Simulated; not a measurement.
# Bands by layer and vacuum level of the (110) face of fcc Ag (8-atom slab)

How far below the vacuum do the levels of the (110) face of fcc Ag (8-atom slab) lie, and where along the normal do they sit? Spin–orbit coupling is left out of the bands unless a step names it.

What experiments report for this system:
- Band energy, Shockley-type surface state, relative to Fermi level: -0.055 eV (high-resolution photoemission; clean Ag(110) crystal, earlier characterisation; 300 K; surface state, not a bulk band; from the group's earlier home-laboratory measurement, cited to a reference). Quoted in “Natural linewidth analysis of d-band photoemission from Ag(110)”, 2000, arxiv:cond-mat/0010057.

Calculated with an electronic-structure code; DFT, PBEsol, plane-wave PAW, scalar-relativistic; PAW set soft_1.

### Step 1. The starting structure

Symmetry: Fm-3m, No. 225, cubic system. The conventional cell has a = 4.085 Å, b = 4.085 Å, c = 4.085 Å, α = 90.00°, β = 90.00°, γ = 90.00°. Ag has 12 Ag at 2.89 Å nearest.

### Step 2. The crystal that the slab is cut from

The crystal itself, as given and without relaxation, is the reference for what the surface changes.

input.yaml reads:

```yaml
crystal:
  lattice:
    - [0.0, 2.04275, 2.04275]
    - [2.04275, 0.0, 2.04275]
    - [2.04275, 2.04275, 0.0]
  atoms:
    - { symbol: Ag, position: [0.0, 0.0, 0.0] }
kpoints:
  mp_grid: { grid: [10, 10, 10] }
scf:
  occupations: { method: fermi_dirac, width: 0.05 }
  n_extra_bands: 4
hamiltonian:
  xc: pbesol
  pseudopotentials: { kind: paw, paw: { folder: soft_1 }, xc_functional: pbe }
output:
  forces: true
  stress: true
```

Command:

```sh
dft run input.yaml --threads 8 --pin off --max-ram 22528MiB --backend cpu --events-out ev --progress --plain --runs-dir out
```

Numbers of over 12 decimals in the logs are rounded to 6 here.

The log of the run:

```text
scf.n_extra_bands = 4 over 10 filled bands (N_el = 19.0): the run solves 14 bands
Engine: dft, aarch64-unknown-linux-gnu
Pseudopotentials: kind: paw
Pseudopotential: Ag, paw, valence charge 19, recommended cutoff 420 eV (normal), soft_1/Ag.paw
Functional definition: PBEsol
  exchange = pbesol_x
  correlation = pbesol_c
Crystal: 1 atoms, lattice volume = 17.048 Å³
Basis set: ecut = 420 eV, 331 PW (Γ), exchange–correlation on 40×40×40 points (8 copies of the dense FFT grid, shifted against one another)
Bands: 14, of which v1, the nominal top of the filled ones, is band 10 counted from 1 (9 counted from 0)
Symmetry: 48 space group operations
Space group: Fm-3m (ITA 225), of the structure as read, at distance tolerance 2.6e-5 Å
k-points: 47 of 1000
Non-local potential: Ag, projectors of the file, l = 0: 3, l = 1: 2, l = 2: 2, l = 3: 1
PAW form: soft (Blöchl's): semilocal exchange-correlation on the pseudo side does not see the compensation charge
PAW frozen core: Ag, regenerated for the run's functional, and the local potential with it (the file was generated under x = pbe(κ = 0.804, μ = 0.219515), c = pbe(β = 0.066725))
PAW one-centre angular grid: Ag, 590 points (default); XC on 64 Gauss nodes
Initial density: superposition of atomic densities (chi_scale 0.1, normalization cell)
Initial wavefunctions: pseudopotential atomic-orbital guess
Functional: x = pbesol(κ = 0.804, μ = 0.123457), c = pbesol(β = 0.046)
SCF iter   1: F=—  HF=-7522.622489 eV  |F-HF|=—  |Δ(HF+E_count)|=         —  Δρ=8.17e-2  dr2=1.21e0  ethr=3.10e-3  ⟨swp⟩=4.9  Hψ=3320  notcnv=0
preconditioner: auto → none  [insulator: Δε(μ)=0.230 eV  Ē_g=15.556 eV  σ=0.050 eV  W_gap=0.56  n_scr=8 (ndim 8)  ℏωp=29.8 eV  f_vac=0.000  D(μ)=0.52/eV (n_scr^D=0)  ε∞_Penn≈4.7]
SCF iter   2: F=—  HF=-7522.362054 eV  |F-HF|=—  |Δ(HF+E_count)|=   2.60e-1  Δρ=4.27e-2  dr2=1.93e-1  ethr=3.10e-3  ⟨swp⟩=2.3  Hψ=1546  notcnv=0  defer=13
SCF iter   3: F=—  HF=-7522.291070 eV  |F-HF|=—  |Δ(HF+E_count)|=   7.10e-2  Δρ=8.11e-3  dr2=6.27e-3  ethr=1.02e-3  ⟨swp⟩=2.3  Hψ=1281  notcnv=0  defer=13
SCF iter   4: F=—  HF=-7522.288106 eV  |F-HF|=—  |Δ(HF+E_count)|=   2.96e-3  Δρ=8.11e-4  dr2=1.01e-4  ethr=3.30e-5  ⟨swp⟩=1.9  Hψ=1082  notcnv=0  defer=13
SCF iter   5: F=—  HF=-7522.288078 eV  |F-HF|=—  |Δ(HF+E_count)|=   2.85e-5  Δρ=8.93e-5  dr2=3.63e-7  ethr=5.30e-7  ⟨swp⟩=2.0  Hψ=879  notcnv=0  defer=13
SCF iter   6: F=—  HF=-7522.288083 eV  |F-HF|=—  |Δ(HF+E_count)|=   5.61e-6  Δρ=1.03e-5  dr2=1.53e-8  ethr=5.26e-10  ⟨swp⟩=3.8  Hψ=1868  notcnv=0
SCF iter   7: F=-7522.288083 eV  HF=-7522.288083 eV  |F-HF|=3.64e-12  |Δ(HF+E_count)|=   2.88e-9  Δρ=3.31e-7  dr2=1.03e-11  ethr=8.03e-11  ⟨swp⟩=2.0  Hψ=2000  notcnv=0
SCF 1 converged in 7 iterations: F = -7522.288083 eV  dr2 = 1.03e-11
  greatest PAW one-centre occupation: 1.001 electrons in one spin orbital (limit 2), on the Ag atom at site 0 (counted from 0), in its partial waves of l = 0
SCF converged after 7 iterations
Free energy (F): -7522.288083 eV
Harris-Foulkes:  -7522.288083 eV  (|F-HF|=3.64e-12)
Internal energy: -7522.285388 eV  (E = F + TS)
E sigma→0 (E₀):  -7522.286735 eV
Entropy (-TS):   -0.002696 eV (-2.696 meV/atom)
Fermi energy:    16.995964 eV
--- Per-component energies (eV) ---
  E_band       = -238.768826
  E_kinetic    = 467.371819
  E_local      = -2083.761915  (includes V_loc(G=0)·N_el)
  E_nonlocal   = 34.542732
  E_hartree    = 1021.716715
  E_xc         = -157.980523
  E_vxc        = -200.783741  (∫ρ·V_xc dr)
  E_paw        = -3887.674384  (= ΣΔE_a)
  E_vpaw       = -499.571333  (= ΣTr[D̂ρ^β])
  E_aug_tail   = 0.000365  (compensation charges beyond the density's cutoff)
  E_ewald      = -2916.822938
  E_core_change = 0.322740  (= ΣΔE_core)
  E_smearing   = -0.002696  (= −TS)
  E_closure    = -0.000000  (closes the sum)
  Σ components = -7522.288083   (vs F -7522.288083, Δ=0.00e0)
--- Forces (eV/Å), atoms counted from 1 ---
  atom   1  Ag    -0.00000000     0.00000000     0.00000000
  max |Σ_I F_I| component: 2.26e-32 eV/Å
--- Stress (GPa, compression-positive) ---
       -2.260765       0.000000      -0.000000
       -0.000000      -2.260765       0.000000
       -0.000000       0.000000      -2.260765
  P = ⅓ Tr σ = -2.2608 GPa (-22.608 kbar)
```

Run time: 0.28 s. Hardware: 8 threads of Arm Neoverse V2, shared host; peak memory 0.26 GiB.

This step gave:

```
free energy             : -7522.2881 eV
energy at zero smearing : -7522.2867 eV
smearing term TS        : 0.002696 eV
Fermi energy            : 17.00 eV
symmetry operations     : 48
pressure                : -2.261 GPa
```

At -2.3 GPa the cell is away from the equilibrium volume of this level: left free, it would shrink.

### Step 3. Relaxing the atoms

System of this step: Ag. The cell holds 8 atoms: 8 Ag. Its edges and angles: a = 4.085 Å, b = 2.889 Å, c = 23.111 Å, α = 90.0°, β = 90.0°, γ = 90.0°. It derives from Ag. How the cell was made: stoichiometric; both faces alike. Regions: L1, 1 atom (1 Ag); L2, 1 atom (1 Ag); L3, 1 atom (1 Ag); mid, 2 atoms (2 Ag); rest, 3 atoms (3 Ag). Vacuum lies along c.

The cut or typed positions aren't at rest, and spectra shift with geometry, so the relaxation comes first. 2 atoms are held to stand for the bulk.

input.yaml reads:

```yaml
crystal:
  lattice:
    - [4.0855, 0.0, 0.0]
    - [0.0, 2.8888847545, 0.0]
    - [0.0, 0.0, 23.1110966409]
  atoms:
    - { symbol: Ag, position: [1.0, 0.0, 0.718749824] }
    - { symbol: Ag, position: [0.5, 0.5, 0.656249874] }
    - { symbol: Ag, position: [1.0, 0.0, 0.593749925] }
    - { symbol: Ag, position: [0.5, 0.5, 0.531249975] }
    - { symbol: Ag, position: [1.0, 0.0, 0.468750025] }
    - { symbol: Ag, position: [0.5, 0.5, 0.406250075] }
    - { symbol: Ag, position: [1.0, 0.0, 0.343750126] }
    - { symbol: Ag, position: [0.5, 0.5, 0.281250176] }
kpoints:
  mp_grid: { grid: [8, 10, 1] }
scf:
  occupations: { method: fermi_dirac, width: 0.05 }
  n_extra_bands: 8
hamiltonian:
  xc: pbesol
  pseudopotentials: { kind: paw, paw: { folder: soft_1 }, xc_functional: pbe }
output:
  forces: true
  write_potential: true
  volumetric_format: []
relax:
  f_tol: 0.03
  max_steps: 45
  constraints: [{ sites: [3, 4] }]
```

The log of the run:

```text
[...]
Crystal: 8 atoms, lattice volume = 272.770 Å³
Basis set: ecut = 420 eV, 5337 PW (Γ), exchange–correlation on 60×40×320 points (8 copies of the dense FFT grid, shifted against one another)
Bands: 84, of which v1, the nominal top of the filled ones, is band 76 counted from 1 (75 counted from 0)
Symmetry: 8 space group operations
[...]
k-points: 30 of 80
[...]
SCF iter   1: F=—  HF=-60178.957911 eV  |F-HF|=—  |Δ(HF+E_count)|=         —  Δρ=5.31e-2  dr2=8.86e0  ethr=3.10e-3  ⟨swp⟩=6.3  Hψ=9613  notcnv=0  defer=1
[...]
SCF iter   7: F=-60176.577790 eV  HF=-60176.577791 eV  |F-HF|=1.21e-6  |Δ(HF+E_count)|=   2.79e-6  Δρ=3.55e-5  dr2=4.16e-6  ethr=1.31e-8  ⟨swp⟩=11.9  Hψ=24344  notcnv=0
SCF 1 converged in 7 iterations: F = -60176.577790 eV  dr2 = 4.16e-6
[...]
relax step   1: F+E_penalty+E_count = -60176.57778980 eV  Δ(F+E_penalty+E_count) = +0.000e0 eV  max|allowed force component| = 4.588e-1 eV/Å  Δτ_max = 0.0000 Å  (7 SCF iters, dr2 threshold 2.25e-5 eV, accepted)
[...]
iter 1 solved again at ethr=5.61e-5 eV; its pass at ethr=3.10e-3 eV (dr2=8.52e-2 eV) is discarded
[...]
SCF iter   6: F=-60176.657652 eV  HF=-60176.657654 eV  |F-HF|=1.75e-6  |Δ(HF+E_count)|=   8.62e-7  Δρ=2.61e-5  dr2=2.91e-6  ethr=8.65e-9  ⟨swp⟩=12.3  Hψ=24380  notcnv=0
SCF 2 converged in 6 iterations: F = -60176.657652 eV  dr2 = 2.91e-6
relax step   2: F+E_penalty+E_count = -60176.65765231 eV  Δ(F+E_penalty+E_count) = -7.986e-2 eV  max|allowed force component| = 6.958e-2 eV/Å  Δτ_max = 0.1936 Å  (6 SCF iters, dr2 threshold 1.32e-5 eV, accepted)
SCF iter   1: F=—  HF=-60176.659113 eV  |F-HF|=—  |Δ(HF+E_count)|=         —  Δρ=4.94e-4  dr2=7.40e-4  ethr=5.14e-6  ⟨swp⟩=3.2  Hψ=5638  notcnv=0  defer=54
[...]
SCF iter   6: F=-60176.658992 eV  HF=-60176.658992 eV  |F-HF|=8.82e-8  |Δ(HF+E_count)|=   1.57e-7  Δρ=5.03e-6  dr2=9.49e-8  ethr=6.58e-11  ⟨swp⟩=10.6  Hψ=19028  notcnv=0
SCF 3 converged in 6 iterations: F = -60176.658992 eV  dr2 = 9.49e-8
relax step   3: F+E_penalty+E_count = -60176.65899215 eV  Δ(F+E_penalty+E_count) = -1.340e-3 eV  max|allowed force component| = 1.265e-2 eV/Å  Δτ_max = 0.0180 Å  (6 SCF iters, accepted)
NSCF: frozen V_eff on 30 k-points
the search or the solves at the SCF's close seem to have found levels that the self-consistency loop had missed (the run counts 1). By its estimate they hold under 1e-12 electrons; where the run keeps them, the occupations were computed again with them
WARN: The output density's exchange-correlation potential varies sharply where the density is thin. Do not read a vacuum level from v_tot or v_xc, or from such a field of the output density. On a cell that repeats whose density bears no net charge and no dipole along the vacuum's axis use v_es (v_loc + v_h of the components); under efield.dipole_correction with no amplitude use v_es + v_field, which holds any externa [...]
SCF converged after 6 iterations
Free energy (F): -60176.658992 eV
[...]
Internal energy: -60176.632908 eV  (E = F + TS)
E sigma→0 (E₀):  -60176.645950 eV
Entropy (-TS):   -0.026084 eV (-3.261 meV/atom)
Fermi energy:    6.382292 eV
[...]
--- Forces (eV/Å), atoms counted from 1 ---
  atom   1  Ag     0.00000000    -0.00000000    -0.00751371
  atom   2  Ag    -0.00000000    -0.00000000     0.00165362
  atom   3  Ag    -0.00000000    -0.00000000     0.01264888
  atom   4  Ag     0.00000000    -0.00000000    -0.06082584
  atom   5  Ag    -0.00000000     0.00000000     0.06082584
  atom   6  Ag     0.00000000     0.00000000    -0.01264888
  atom   7  Ag     0.00000000     0.00000000    -0.00165362
  atom   8  Ag    -0.00000000     0.00000000     0.00751371
  max |Σ_I F_I| component: 1.21e-17 eV/Å
--- Band table (eV; the first three rows and the last of 30) ---
  k-point 0: bands = [... 72 lower, 3.4884, 3.6545, 3.7430, 4.5535, 6.0447, 7.9163, 8.4014, 9.7182, ... 4 higher]
  k-point 1: bands = [... 72 lower, 3.5044, 3.5928, 3.7264, 4.6535, 6.2263, 8.1153, 8.9010, 9.9084, ... 4 higher]
  k-point 2: bands = [... 72 lower, 3.4838, 3.7020, 3.7045, 4.9689, 6.7417, 8.6629, 10.1456, 10.4368, ... 4 higher]
  k-point 29: bands = [... 72 lower, 6.4253, 6.4253, 7.7802, 7.7802, 9.5000, 9.5000, 10.0712, 10.0712, ... 4 higher]
--- Relaxed structure (3 steps of the walk, 3 accepted, 0 SCFs on fresh bases) ---
  F+E_penalty+E_count = -60176.65899215 eV   max|allowed force component| = 1.265e-2 eV/Å
  atoms:
    - { symbol: Ag, position: [1.0, 0, 0.711150] }
    - { symbol: Ag, position: [0.5, 0.500000, 0.655565] }
    - { symbol: Ag, position: [1.0, 0, 0.591112] }
    - { symbol: Ag, position: [0.5, 0.500000, 0.531250] }
    - { symbol: Ag, position: [1.0, 0.0, 0.468750] }
    - { symbol: Ag, position: [0.5, 0.500000, 0.408888] }
    - { symbol: Ag, position: [1.0, 0, 0.344435] }
    - { symbol: Ag, position: [0.5, 0.500000, 0.288850] }
```

Run time: 13 s. Hardware: 8 threads; peak memory 1.4 GiB.

Step by step:

| step | energy less that of the first step (eV) | largest force component (eV/Å) |
| --- | --- | --- |
| 1 | 0.0000 | 0.4588 |
| 2 | -0.0799 | 0.0696 |
| 3 | -0.0812 | 0.0126 |

The run keeps the 8 symmetry operations that it works with, so distortions that break them were not tested.

The atoms that moved most (Å):

| atom | dx | dy | dz | length |
| --- | --- | --- | --- | --- |
| Ag8 | 0.000 | 0.000 | 0.176 | 0.176 |
| Ag1 | 0.000 | 0.000 | -0.176 | 0.176 |
| Ag6 | 0.000 | 0.000 | 0.061 | 0.061 |
| Ag3 | 0.000 | 0.000 | -0.061 | 0.061 |
| Ag7 | 0.000 | 0.000 | 0.016 | 0.016 |
| Ag2 | 0.000 | 0.000 | -0.016 | 0.016 |

This step gave:

* free energy: -60176.6590 eV
* energy at zero smearing: -60176.6460 eV
* smearing term TS: 0.02608 eV
* Fermi energy: 6.382 eV
* symmetry operations: 8
* work function, upper face: 4.312 eV
* work function, lower face: 4.312 eV

The relaxation ends 10 meV an atom lower, with a largest force component of 0.013 eV/Å on the free atoms.

### Step 4. Layer-resolved bands, DOS and potential

This is the main run. States are solved along the surface zone's path and weighed by where they lie along the normal, since photoemission sees the top layers.

input.yaml reads:

```yaml
crystal:
  lattice:
    - [4.0855, 0.0, 0.0]
    - [0.0, 2.8888847545, 0.0]
    - [0.0, 0.0, 23.1110966409]
  atoms:
    - { symbol: Ag, position: [1.0, 0.0, 0.7111496233] }
    - { symbol: Ag, position: [0.5, 0.5, 0.6555645366] }
    - { symbol: Ag, position: [1.0, 0.0, 0.5911116463] }
    - { symbol: Ag, position: [0.5, 0.5, 0.531249975] }
    - { symbol: Ag, position: [1.0, 0.0, 0.468750025] }
    - { symbol: Ag, position: [0.5, 0.5, 0.4088883537] }
    - { symbol: Ag, position: [1.0, 0.0, 0.3444354634] }
    - { symbol: Ag, position: [0.5, 0.5, 0.2888503767] }
kpoints:
  mp_grid: { grid: [10, 14, 1] }
scf:
  occupations: { method: fermi_dirac, width: 0.05 }
  n_extra_bands: 10
hamiltonian:
  xc: pbesol
  pseudopotentials: { kind: paw, paw: { folder: soft_1 }, xc_functional: pbe }
output:
  forces: true
  write_potential: true
  volumetric_format: []
  dos:
    projected: true
    de: 0.05
    e_range: [-30, 12]
    method: { smearing: { sigma: 0.15, scheme: gaussian } }
  eigenstates:
    kpoints:
      - [0.5, 0.0, 0.0]
      - [0.45, 0.0, 0.0]
      - [0.4, 0.0, 0.0]
      - [0.35, 0.0, 0.0]
      - [0.3, 0.0, 0.0]
      - [0.25, 0.0, 0.0]
      # [... 40 more points ...]
      - [0.5, 0.07142857, 0.0]
      - [0.5, 0.03571429, 0.0]
    e_range: [-8.0, 4.0]
    unfold:
      supercell_matrix: [[1, 0, 0], [0, 1, 0], [0, 0, 1]]
      layers:
        axis: 3
        edges: [0.115773, 0.376662, 0.412188, 0.587812, 0.623338, 0.884226]
```

The log of the run:

```text
[...]
Crystal: 8 atoms, lattice volume = 272.770 Å³
Basis set: ecut = 420 eV, 5337 PW (Γ), exchange–correlation on 60×40×320 points (8 copies of the dense FFT grid, shifted against one another)
Bands: 86, of which v1, the nominal top of the filled ones, is band 76 counted from 1 (75 counted from 0)
Symmetry: 8 space group operations
[...]
k-points: 48 of 140
[...]
SCF iter   1: F=—  HF=-60179.115743 eV  |F-HF|=—  |Δ(HF+E_count)|=         —  Δρ=5.39e-2  dr2=8.87e0  ethr=3.10e-3  ⟨swp⟩=6.5  Hψ=15874  notcnv=0  defer=17
[...]
SCF iter  10: F=-60176.667874 eV  HF=-60176.667874 eV  |F-HF|=5.43e-9  |Δ(HF+E_count)|=   8.15e-8  Δρ=1.86e-6  dr2=1.31e-8  ethr=6.58e-11  ⟨swp⟩=9.1  Hψ=31443  notcnv=0
SCF 1 converged in 10 iterations: F = -60176.667874 eV  dr2 = 1.31e-8
[...]
SCF converged after 10 iterations
Free energy (F): -60176.667874 eV
[...]
Internal energy: -60176.644845 eV  (E = F + TS)
E sigma→0 (E₀):  -60176.656359 eV
Entropy (-TS):   -0.023030 eV (-2.879 meV/atom)
Fermi energy:    6.391079 eV
[...]
--- Forces (eV/Å), atoms counted from 1 ---
  atom   1  Ag    -0.00000000    -0.00000000     0.00704443
  atom   2  Ag    -0.00000000     0.00000000     0.01628088
  atom   3  Ag    -0.00000000    -0.00000000     0.02421366
  atom   4  Ag     0.00000000     0.00000000    -0.02512686
  atom   5  Ag    -0.00000000    -0.00000000     0.02512686
  atom   6  Ag     0.00000000     0.00000000    -0.02421366
  atom   7  Ag     0.00000000    -0.00000000    -0.01628088
  atom   8  Ag     0.00000000     0.00000000    -0.00704443
  max |Σ_I F_I| component: 7.81e-18 eV/Å
--- Band table (eV; the first three rows and the last of 48) ---
  k-point 0: bands = [... 72 lower, 3.4682, 3.6516, 3.7233, 4.5467, 6.0396, 7.9133, 8.3785, 9.7214, ... 6 higher]
  k-point 1: bands = [... 72 lower, 3.4886, 3.6126, 3.6970, 4.5977, 6.1331, 8.0161, 8.6406, 9.8195, ... 6 higher]
  k-point 2: bands = [... 72 lower, 3.4053, 3.6192, 3.7141, 4.7534, 6.4050, 8.3109, 9.3420, 10.1029, ... 6 higher]
  k-point 47: bands = [... 72 lower, 6.4044, 6.4044, 7.7741, 7.7741, 9.4901, 9.4901, 10.0401, 10.0401, ... 6 higher]
```

Elapsed: 20 s, on 8 threads; peak memory 1.7 GiB; 2.6 min of CPU time.

This step gave:

- free energy: -60176.6679 eV
- energy at zero smearing: -60176.6564 eV
- smearing term TS: 0.02303 eV
- Fermi energy: 6.391 eV
- zero of energy: Fermi level
- share of occupied states in no projected shell: 0.0109 of the occupied states in the window
- DOS at the Fermi level: 2.662 states/eV/cell
- work function, upper face: 4.314 eV
- work function, lower face: 4.314 eV

A(k,E), total over k along the path and E. Zero: Fermi level.

Values in eV⁻¹, 12 rows by 16 columns, each cell a mean:
```
 1.8  1.5  1.7  1.6  1.0  0.4  0.9  2.0  2.0  1.8  1.2  1.3  1.3  1.5  1.3  1.9
 0.7  1.1  1.0  0.4  0.3  0.8  0.6  1.9  2.3  1.9  1.7  1.4  1.5  1.1  1.5  0.6
 1.6  1.8  1.3  0.8  1.0  0.6  0.7  1.7  3.1  2.5  2.0  1.9  1.7  1.8  1.3  1.8
 1.5  1.3  0.7  0.8  0.6  0.7  1.0  1.6  1.7  1.1  0.7  0.8  2.0  2.0  2.0  1.2
 2.3  2.0  1.5  1.4  1.5  1.3  1.3  1.8  0.9  0.8  0.7  0.7  1.2  2.5  2.5  2.6
 5.3  3.5  3.6  3.7  3.5  3.8  5.4  5.3  5.1  4.6  4.6  4.3  2.4  2.3  3.9  5.2
12.1 12.1 10.3  9.9 10.7 12.0 13.2 13.0 12.9 11.3  9.7  9.4 10.4  8.3  9.6 11.9
10.6 11.8 12.9 12.6 11.7 11.2  8.3  6.4  6.7  9.4  9.4  8.8 10.0 13.2 12.1 10.5
10.9 10.4 10.8 11.4 11.2  9.2  8.2  7.6  7.4  7.6 10.7 12.9 13.5 13.8 13.0 11.3
 7.1  6.7  6.6  6.6  7.8  9.5  9.5  8.8  8.6  8.9  8.3  7.6  7.5  7.8  8.0  7.5
 4.3  4.4  3.9  3.7  3.3  3.1  3.7  4.6  4.7  3.7  2.9  2.7  2.2  1.5  2.3  3.8
 0.6  1.0  1.6  1.7  1.5  0.8  0.6  0.6  0.6  0.6  0.5  0.5  0.5  0.4  0.5  0.6
```
Columns: k along the path (Å⁻¹) from 0 to 3.71; rows upwards: E (eV) from -7.7 to 2.03.

A(k,E), top over k along the path and E. Zero: Fermi level.

Ten even steps from '0' (0.08 eV⁻¹) to '9' (3.99 eV⁻¹), each cell a mean:
```
111110000000011110100000010111
210011000000001101001101010012
000000000000001110110010001000
001000000000001111100010100100
011100000000001211001101010010
110000000000000111000000101001
000000000000000000000000111100
011000000000010000000000111110
111111111000110000000000111111
111111110001111100000000011221
543333333334444444444431112345
888766667788999998766677544688
667877777888777778765557867766
667888877776543345666666899766
788888887764333344566677888877
765566677766654444568899999877
444333445665555555556556665544
444443334445555555543333333444
333333222223333333221111111223
111111111100001100000000000001
000000000000000000000000000000
000000000000000000000000000000
```
Columns: k along the path (Å⁻¹) from 0 to 3.71; rows upwards: E (eV) from -7.7 to 2.03.

(Continued in part 2 of 3.)

[Logs are printed without paths, hosts, clocks, repeated set-up lines and the standing remarks that a program may print on its own settings, such as how far it seeks lower states.]

[Hosts, paths, dates, database ids (printed as entryN), source tags and the programs' standing remarks are cut or masked in the printed files.]

[Maps of the electrostatic potential energy from the program leave out the sawtooth potential of an applied field or a dipole correction, so their vacuum need not be flat; work functions include it.]
